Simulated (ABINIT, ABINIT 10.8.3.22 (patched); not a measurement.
# Ba2H3I (P-3m1): RPA correlation energy against the basis

Wanted: RPA correlation energy of Ba2H3I (P-3m1), with cost.

Method: LDA and many-body steps on it, plane waves, in ABINIT 10.8.3.22 (patched build).

## (1) Set-up

It takes space group P-3m1 (No. 164, trigonal). The conventional cell has a = 4.536 Å, b = 4.536 Å, c = 8.120 Å, α = 90.00°, β = 90.00°, γ = 120.00°. Ba has 7 H at 2.64 to 3.02 Å and 3 I at 3.66 Å nearest. Nearest to H lie 4 Ba at 2.64 to 2.67 Å. Nearest to H lie 6 H at 2.87 Å and 6 Ba at 3.02 Å. Nearest to I lie 6 Ba at 3.66 Å. Farther neighbours and most contacts between anions are not listed.

The cell and positions are those that the Materials Project relaxed with its own functionals (PBE, PBE+U or r2SCAN), kept fixed. Spin-orbit coupling is left out unless a step names it.

## (2) Empty states on the mesh, 3×3×1 mesh, 490 bands

This step: ABINIT 10.8.3.22 (patched build); DFT, LDA, plane waves, norm-conserving pseudopotentials.

The sums over transitions need many empty states on a uniform mesh; this step solves for them.

run.abi reads:

```
acell 3*1.0 Angstrom
rprim 
  4.536403231722 0.000000000020 0.000000000000
  -2.268201615878 3.928640440471 0.000000000000
  0.000000000000 0.000000000000 8.119554120000
ntypat 3
znucl 56 1 53
natom 6
typat 1 1 2 2 2 3
xred 
  0.666666666667 0.333333333333 0.684719380000
  0.333333333333 0.666666666667 0.315280620000
  0.666666666667 0.333333333333 0.356100520000
  0.333333333333 0.666666666667 0.643899480000
  0.000000000000 0.000000000000 0.500000000000
  0.000000000000 0.000000000000 0.000000000000
pp_dirpath "pseudos"
pseudos "Ba.upf, H.upf, I.upf"
ecut 31
ngkpt 3 3 1
nshiftk 1
shiftk 0 0 0
kptopt 1
chksymbreak 0
iscf -2
irdden 1
istwfk *1
nband 490
nbdbuf 44
tolwfr 1e-09
nstep 60
prtvol 0
indata_prefix "in"
outdata_prefix "out"
tmpdata_prefix "tmp"
```

Run with:

```sh
$ abinit run.abi > log
```

Numbers of over 12 decimals in the logs are rounded to 6 here.

Output:

```text
.Version 10.8.3.22 of ABINIT. v10.8.2 released Aug 2026.

 Symmetries : space group P-3 m 1 (#164); Bravais hP (primitive hexag.)
[... echo of the input left out ...]
== DATASET  1 ==================================================================
-   mpi_nproc: 1, omp_nthreads: -1 (-1 if OMP is not activated)

--- !DatasetInfo
iteration_state: {dtset: 1, }
dimensions: {natom: 6, nkpt: 3, mband: 490, nsppol: 1, nspinor: 1, nspden: 1, mpw: 8061, }
cutoff_energies: {ecut:  31.0, pawecutdg:  -1.0, }
electrons: {nelect:   3.00000000E+01, charge:   0.00000000E+00, occopt:   1.00000000E+00, tsmear:   1.00000000E-02, }

 Real(R)+Recip(G) space primitive vectors, cartesian coordinates (Bohr,Bohr^-1):
 R(1)=  8.5725597  0.0000000  0.0000000  G(1)=  0.1166513  0.0673486  0.0000000
 R(2)= -4.2862799  7.4240545  0.0000000  G(2)=  0.0000000  0.1346973  0.0000000
 R(3)=  0.0000000  0.0000000 15.3437336  G(3)=  0.0000000  0.0000000  0.0651732
 Unit cell volume ucvol=  9.7652354E+02 bohr^3
 Angles (23,13,12)=  9.00000000E+01  9.00000000E+01  1.20000000E+02 degrees

 getcut: wavevector=  0.0000  0.0000  0.0000  ngfft=  45  45  80
         ecut(hartree)=     31.000   => boxcut(ratio)=   2.04784

--- Pseudopotential description ------------------------------------------------
- Ba Generated using ONCVPSP code by D. R. Hamann
- 56.00000  10.00000  180309                  znucl, zion, pspdat
12 -1012 2 -1 1912                            pspcod,pspxc,lmax,lloc,mmax
     nproj     2     2     2
  pspatm : epsatm=   25.95172157
         --- l  ekb(1:nproj) -->
             0    6.668455    0.685657
             1    5.046948    0.410312
             2    2.551809    0.419281
 pspatm: atomic psp has been read  and splines computed

- H Generated using ONCVPSP code by D. R. Hamann
-  1.00000   1.00000  180309                  znucl, zion, pspdat
12 -1012 1 -1 1180                            pspcod,pspxc,lmax,lloc,mmax
     nproj     2     1     0
  pspatm : epsatm=    0.35439867
         --- l  ekb(1:nproj) -->
[...]
1   -0.275071
 pspatm: atomic psp has been read  and splines computed

- I Generated using ONCVPSP code by D. R. Hamann
- 53.00000   7.00000  180309                  znucl, zion, pspdat
12 -1012 2 -1 1182                            pspcod,pspxc,lmax,lloc,mmax
     nproj     2     2     2
  pspatm : epsatm=   17.18700033
         --- l  ekb(1:nproj) -->
[...]
pspatm: atomic psp has been read  and splines computed

--------------------------------------------------------------------------------

================================================================================
 prteigrs : about to open file out_EIG
 Non-SCF case, kpt    1 (  0.00000  0.00000  0.00000), residuals and eigenvalues=
  5.93E-11  7.19E-11  7.00E-10  3.82E-11  1.07E-10  4.86E-10  4.85E-10  1.26E-10
  6.20E-10  8.16E-11  9.10E-10  1.99E-10  4.29E-10  7.02E-10  7.40E-10  1.27E-10
  1.34E-10  9.52E-10  1.08E-10  3.55E-10  1.71E-10  4.03E-10  6.29E-10  8.17E-10
[...]
7.18E-04  4.62E-04
 -8.6664E-01 -8.6348E-01 -3.5862E-01 -3.1490E-01 -3.1484E-01 -3.1484E-01
 -3.1385E-01 -3.1023E-01 -3.1023E-01  4.1066E-03  9.2767E-03  5.6982E-02
  5.6982E-02  6.2810E-02  1.4282E-01  2.3366E-01  2.3654E-01  2.3654E-01
[...]
4.4224E+00  4.4225E+00  4.4230E+00  4.4332E+00  4.4332E+00  4.4441E+00
  4.4441E+00  4.4516E+00  4.4659E+00  4.4685E+00  4.4719E+00  4.4848E+00
  4.4915E+00  4.4948E+00  4.4974E+00  4.5002E+00
 prteigrs : prtvol=0 or 1, do not print more k-points.

--- !ResultsGS
iteration_state: {dtset: 1, }
comment   : Summary of ground state results
lattice_vectors:
- [  8.5725597,   0.0000000,   0.0000000, ]
- [ -4.2862799,   7.4240545,   0.0000000, ]
- [  0.0000000,   0.0000000,  15.3437336, ]
lattice_lengths: [   8.57256,    8.57256,   15.34373, ]
lattice_angles: [ 90.000,  90.000, 120.000, ] # degrees, (23, 13, 12)
lattice_volume:   9.7652354E+02
convergence: {deltae:  0.000E+00, res2:  0.000E+00, residm:  9.871E-10, diffor:  0.000E+00, }
etotal    :  -7.12747994E+01
entropy   :   0.00000000E+00
fermie    :   1.44718785E-01
cartesian_stress_tensor: null
pressure_GPa: null
xred      :
- [  6.6667E-01,   3.3333E-01,   6.8472E-01, Ba]
- [  3.3333E-01,   6.6667E-01,   3.1528E-01, Ba]
- [  6.6667E-01,   3.3333E-01,   3.5610E-01,  H]
- [  3.3333E-01,   6.6667E-01,   6.4390E-01,  H]
- [  0.0000E+00,   0.0000E+00,   5.0000E-01,  H]
- [  0.0000E+00,   0.0000E+00,   0.0000E+00,  I]
cartesian_forces: null
force_length_stats: {min: null, max: null, mean: null, }

 Integrated electronic density in atomic spheres:
 ------------------------------------------------
 Atom  Sphere_radius  Integrated_density
[...]
================================================================================

 ----iterations are completed or convergence reached----

 Mean square residual over all n,k,spin=   38.815E-11; max=  98.706E-11
 reduced coordinates (array xred) for    6 atoms
[...]
0.000000000000      0.000000000000      0.500000000000
       0.000000000000      0.000000000000      0.000000000000

 cartesian coordinates (angstrom) at end:
    1      2.268202     1.309547     5.559616
    2     -1.133e-11     2.619094     2.559938
    3      2.268202     1.309547     2.891377
    4     -1.133e-11     2.619094     5.228177
    5      0.000000     0.000000     4.059777
    6      0.000000     0.000000     0.000000
 length scales=  1.889726125908  1.889726125908  1.889726125908 bohr
              =  1.000000000000  1.000000000000  1.000000000000 angstroms
 prteigrs : about to open file out_EIG
 Eigenvalues (hartree) for nkpt=   3  k points:
 kpt#   1, nband=490, wtk=  0.11111, kpt=  0.0000  0.0000  0.0000 (reduced coord)
[...]
4.40536    4.41230    4.42245    4.42245    4.42298    4.43319    4.43320    4.44412
   4.44412    4.45162    4.46587    4.46854    4.47191    4.48485    4.49147    4.49479
   4.49735    4.50024
 prteigrs : prtvol=0 or 1, do not print more k-points.

== END DATASET(S) ==============================================================
================================================================================

 -outvars: echo values of variables after computation  --------
            nband         490
             nkpt           3
          spgroup         164
 [... the other variables as echoed above ...]

 Calculation completed.
```

The job ended after 12 min (1 MPI rank of Arm Neoverse V2, shared host; peak memory 0.31 GiB).

This step gave:

- gap: 2.309 eV
- k of the valence top: 0, 0, 0
- k of the conduction bottom: 0.3333, 0.3333, 0
- least direct gap: 2.472 eV
- k points computed: 3
- lowest point of the top converged band, above the valence top: 111.1014 eV

On this mesh the gap is 2.309 eV.

The density comes from a self-consistent run that is not shown.

## (3) RPA energy: 3×3×1 mesh, 85 bands, screening to 43.5 eV

The RPA dielectric matrix is built and inverted for each q.

This step: RPA screening on LDA, plane waves, norm-conserving pseudopotentials.

run.abi, as its differences from that of step 2:

```diff
@@ -24,10 +24,15 @@
 chksymbreak 0
-iscf -2
-irdden 1
 istwfk *1
-nband 490
-nbdbuf 44
-tolwfr 1e-09
-nstep 60
-prtvol 0
+occopt 1
+irdwfk 1
+optdriver 3
+nband 85
+ecuteps 1.6
+inclvkb 2
+awtr 1
+symchi 1
+gwcalctyp 1
+nfreqre 0
+nfreqim 8
+gwrpacorr 1
 indata_prefix "in"
```

Run with:

```sh
$ abinit run.abi > log
```

Output:

```text
.Version 10.8.3.22 of ABINIT. v10.8.2 released Aug 2026.

 Symmetries : space group P-3 m 1 (#164); Bravais hP (primitive hexag.)
[... echo of the input left out ...]
== DATASET  1 ==================================================================
-   mpi_nproc: 1, omp_nthreads: -1 (-1 if OMP is not activated)

--- !DatasetInfo
iteration_state: {dtset: 1, }
dimensions: {natom: 6, nkpt: 3, mband: 85, nsppol: 1, nspinor: 1, nspden: 1, mpw: 8061, }
cutoff_energies: {ecut:  31.0, pawecutdg:  -1.0, }
electrons: {nelect:   3.00000000E+01, charge:   0.00000000E+00, occopt:   1.00000000E+00, tsmear:   1.00000000E-02, }

 SCREENING: Calculation of the susceptibility and dielectric matrices

 Based on a program developped by R.W. Godby, V. Olevano, G. Onida, and L. Reining.
 Incorporated in ABINIT by V. Olevano, G.-M. Rignanese, and M. Torrent.
.Using double precision arithmetic ; gwpc =  8

[... cell and pseudopotentials left out ...]
--------------------------------------------------------------------------------

 ==== K-mesh for the wavefunctions ====
 Number of points in the irreducible wedge :     3
[... list of points left out ...]
 Together with 12 symmetry operations and time-reversal symmetry
 yields     9 points in the full Brillouin Zone.

 ==== Q-mesh for the screening function ====
 Number of points in the irreducible wedge :     3
[... list of points left out ...]
 Together with 12 symmetry operations and time-reversal symmetry
 yields     9 points in the full Brillouin Zone.

 setmesh: FFT mesh size selected  =    24x   24x   48
          total number of points  =        27648

 vcoul_init : cutoff-mode = AUXILIARY_FUNCTION
 q-points for optical limit:   1
     1)      0.000010    0.000020    0.000030

- screening: taking advantage of time-reversal symmetry
- Maximum band index for partially occupied states nbvw = 15
- Remaining bands to be divided among processors   nbcw = 70
- Number of bands treated by each node ~70

 Number of electrons calculated from density =   30.0000; Expected =   30.0000
 average of density, n =  0.030721
 r_s =    1.9807
 omega_plasma =   16.9073 [eV]

 calculating chi0 at frequencies [eV] :
  1    0.000000E+00    0.000000E+00
  2    0.000000E+00    1.343289E+03
  3    0.000000E+00    2.404413E+02
[...]
8    0.000000E+00    3.079585E+00
  9    0.000000E+00    5.512287E-01

--------------------------------------------------------------------------------
  q-point number  1        q = ( 0.000000, 0.000000, 0.000000) [r.l.u.]
--------------------------------------------------------------------------------
[... chi0 elements left out ...]
  [... further frequencies ...]

 For q-point:  0.000010 0.000020 0.000030
  dielectric constant =   4.9564
  dielectric constant without local fields =   5.6598

  Average fulfillment of the sum rule on Im[epsilon] for q-point    1 :     81.18  [%]
[... wings left out ...]
  q-point number  2        q = ( 0.333333, 0.000000, 0.000000) [r.l.u.]
--------------------------------------------------------------------------------
[... chi0 elements left out ...]
  [... further frequencies ...]

  Average fulfillment of the sum rule on Im[epsilon] for q-point    2 :     86.93  [%]

 [... 1 further q-points ...]
```

It took 20 s on 1 MPI rank; peak memory 0.26 GiB.

Numbers from this step:

- ε∞ with local fields, on this mesh, along the program's q direction: 4.956
- the same without local fields: 5.660
- plasma frequency: 16.91 eV
- plane waves in the screening matrix: 99
- RPA correlation energy: -18.76 eV

Local fields lower ε∞ by 12 %. On a Γ-centred mesh this coarse the value itself is usually too large, while a short band sum pulls it down.

## (4) RPA energy: 3×3×1 mesh, 167 bands, screening to 70.7 eV

run.abi, as its differences from that of step 3:

```diff
@@ -28,4 +28,4 @@
 optdriver 3
-nband 85
-ecuteps 1.6
+nband 167
+ecuteps 2.6
 inclvkb 2
```

Run with:

```sh
$ abinit run.abi > log
```

Output:

```text
.Version 10.8.3.22 of ABINIT. v10.8.2 released Aug 2026.

 Symmetries : space group P-3 m 1 (#164); Bravais hP (primitive hexag.)
[... echo of the input left out ...]
== DATASET  1 ==================================================================
-   mpi_nproc: 1, omp_nthreads: -1 (-1 if OMP is not activated)

--- !DatasetInfo
iteration_state: {dtset: 1, }
dimensions: {natom: 6, nkpt: 3, mband: 167, nsppol: 1, nspinor: 1, nspden: 1, mpw: 8061, }
cutoff_energies: {ecut:  31.0, pawecutdg:  -1.0, }
electrons: {nelect:   3.00000000E+01, charge:   0.00000000E+00, occopt:   1.00000000E+00, tsmear:   1.00000000E-02, }

 SCREENING: Calculation of the susceptibility and dielectric matrices

 Based on a program developped by R.W. Godby, V. Olevano, G. Onida, and L. Reining.
 Incorporated in ABINIT by V. Olevano, G.-M. Rignanese, and M. Torrent.
.Using double precision arithmetic ; gwpc =  8

[... cell and pseudopotentials left out ...]
--------------------------------------------------------------------------------

 ==== K-mesh for the wavefunctions ====
 Number of points in the irreducible wedge :     3
[...]
- Number of bands treated by each node ~152

 Number of electrons calculated from density =   30.0000; Expected =   30.0000
 average of density, n =  0.030721
 r_s =    1.9807
 omega_plasma =   16.9073 [eV]

 calculating chi0 at frequencies [eV] :
  1    0.000000E+00    0.000000E+00
  2    0.000000E+00    1.343289E+03
  3    0.000000E+00    2.404413E+02
[...]
8    0.000000E+00    3.079585E+00
  9    0.000000E+00    5.512287E-01

--------------------------------------------------------------------------------
  q-point number  1        q = ( 0.000000, 0.000000, 0.000000) [r.l.u.]
--------------------------------------------------------------------------------
[... chi0 elements left out ...]
  [... further frequencies ...]

 For q-point:  0.000010 0.000020 0.000030
  dielectric constant =   4.9608
  dielectric constant without local fields =   5.6641

  Average fulfillment of the sum rule on Im[epsilon] for q-point    1 :     93.40  [%]
[... wings left out ...]
  q-point number  2        q = ( 0.333333, 0.000000, 0.000000) [r.l.u.]
--------------------------------------------------------------------------------
[... chi0 elements left out ...]
  [... further frequencies ...]

  Average fulfillment of the sum rule on Im[epsilon] for q-point    2 :     96.55  [%]

 [... 1 further q-points ...]
```

The job ended after 50 s (1 MPI rank; peak memory 0.4 GiB).

Numbers from this step:

| Item | Value |
| --- | --- |
| ε∞ with local fields, on this mesh, along the program's q direction | 4.961 |
| the same without local fields | 5.664 |
| plasma frequency | 16.91 eV |
| plane waves in the screening matrix | 209 |
| RPA correlation energy | -26.61 eV |

[end of part 1 of 2]

[Paths, hosts, dates, memory and timing lines, banners, echoed tables and standing remarks are left out of the program output.]

[Logs are printed without paths, hosts, clocks, repeated set-up lines and the standing remarks that a program may print on its own settings, such as how far it seeks lower states.]

[Runs of the session that timed out or met a known fault of the program may be left out.]

[Hosts, paths, dates, database ids (printed as entryN), source tags and the programs' standing remarks are cut or masked in the printed files.]

[G0W0 gaps are taken among the corrected bands and points alone; a level outside them can change the order at an edge.]

[Where the unnamed code stands beside ABINIT at settings called matched, ABINIT's density can come from a denser mesh and the files from another edition; pairs whose starting gaps differed by over 0.03 eV were left out, so agreement reads better than it is.]
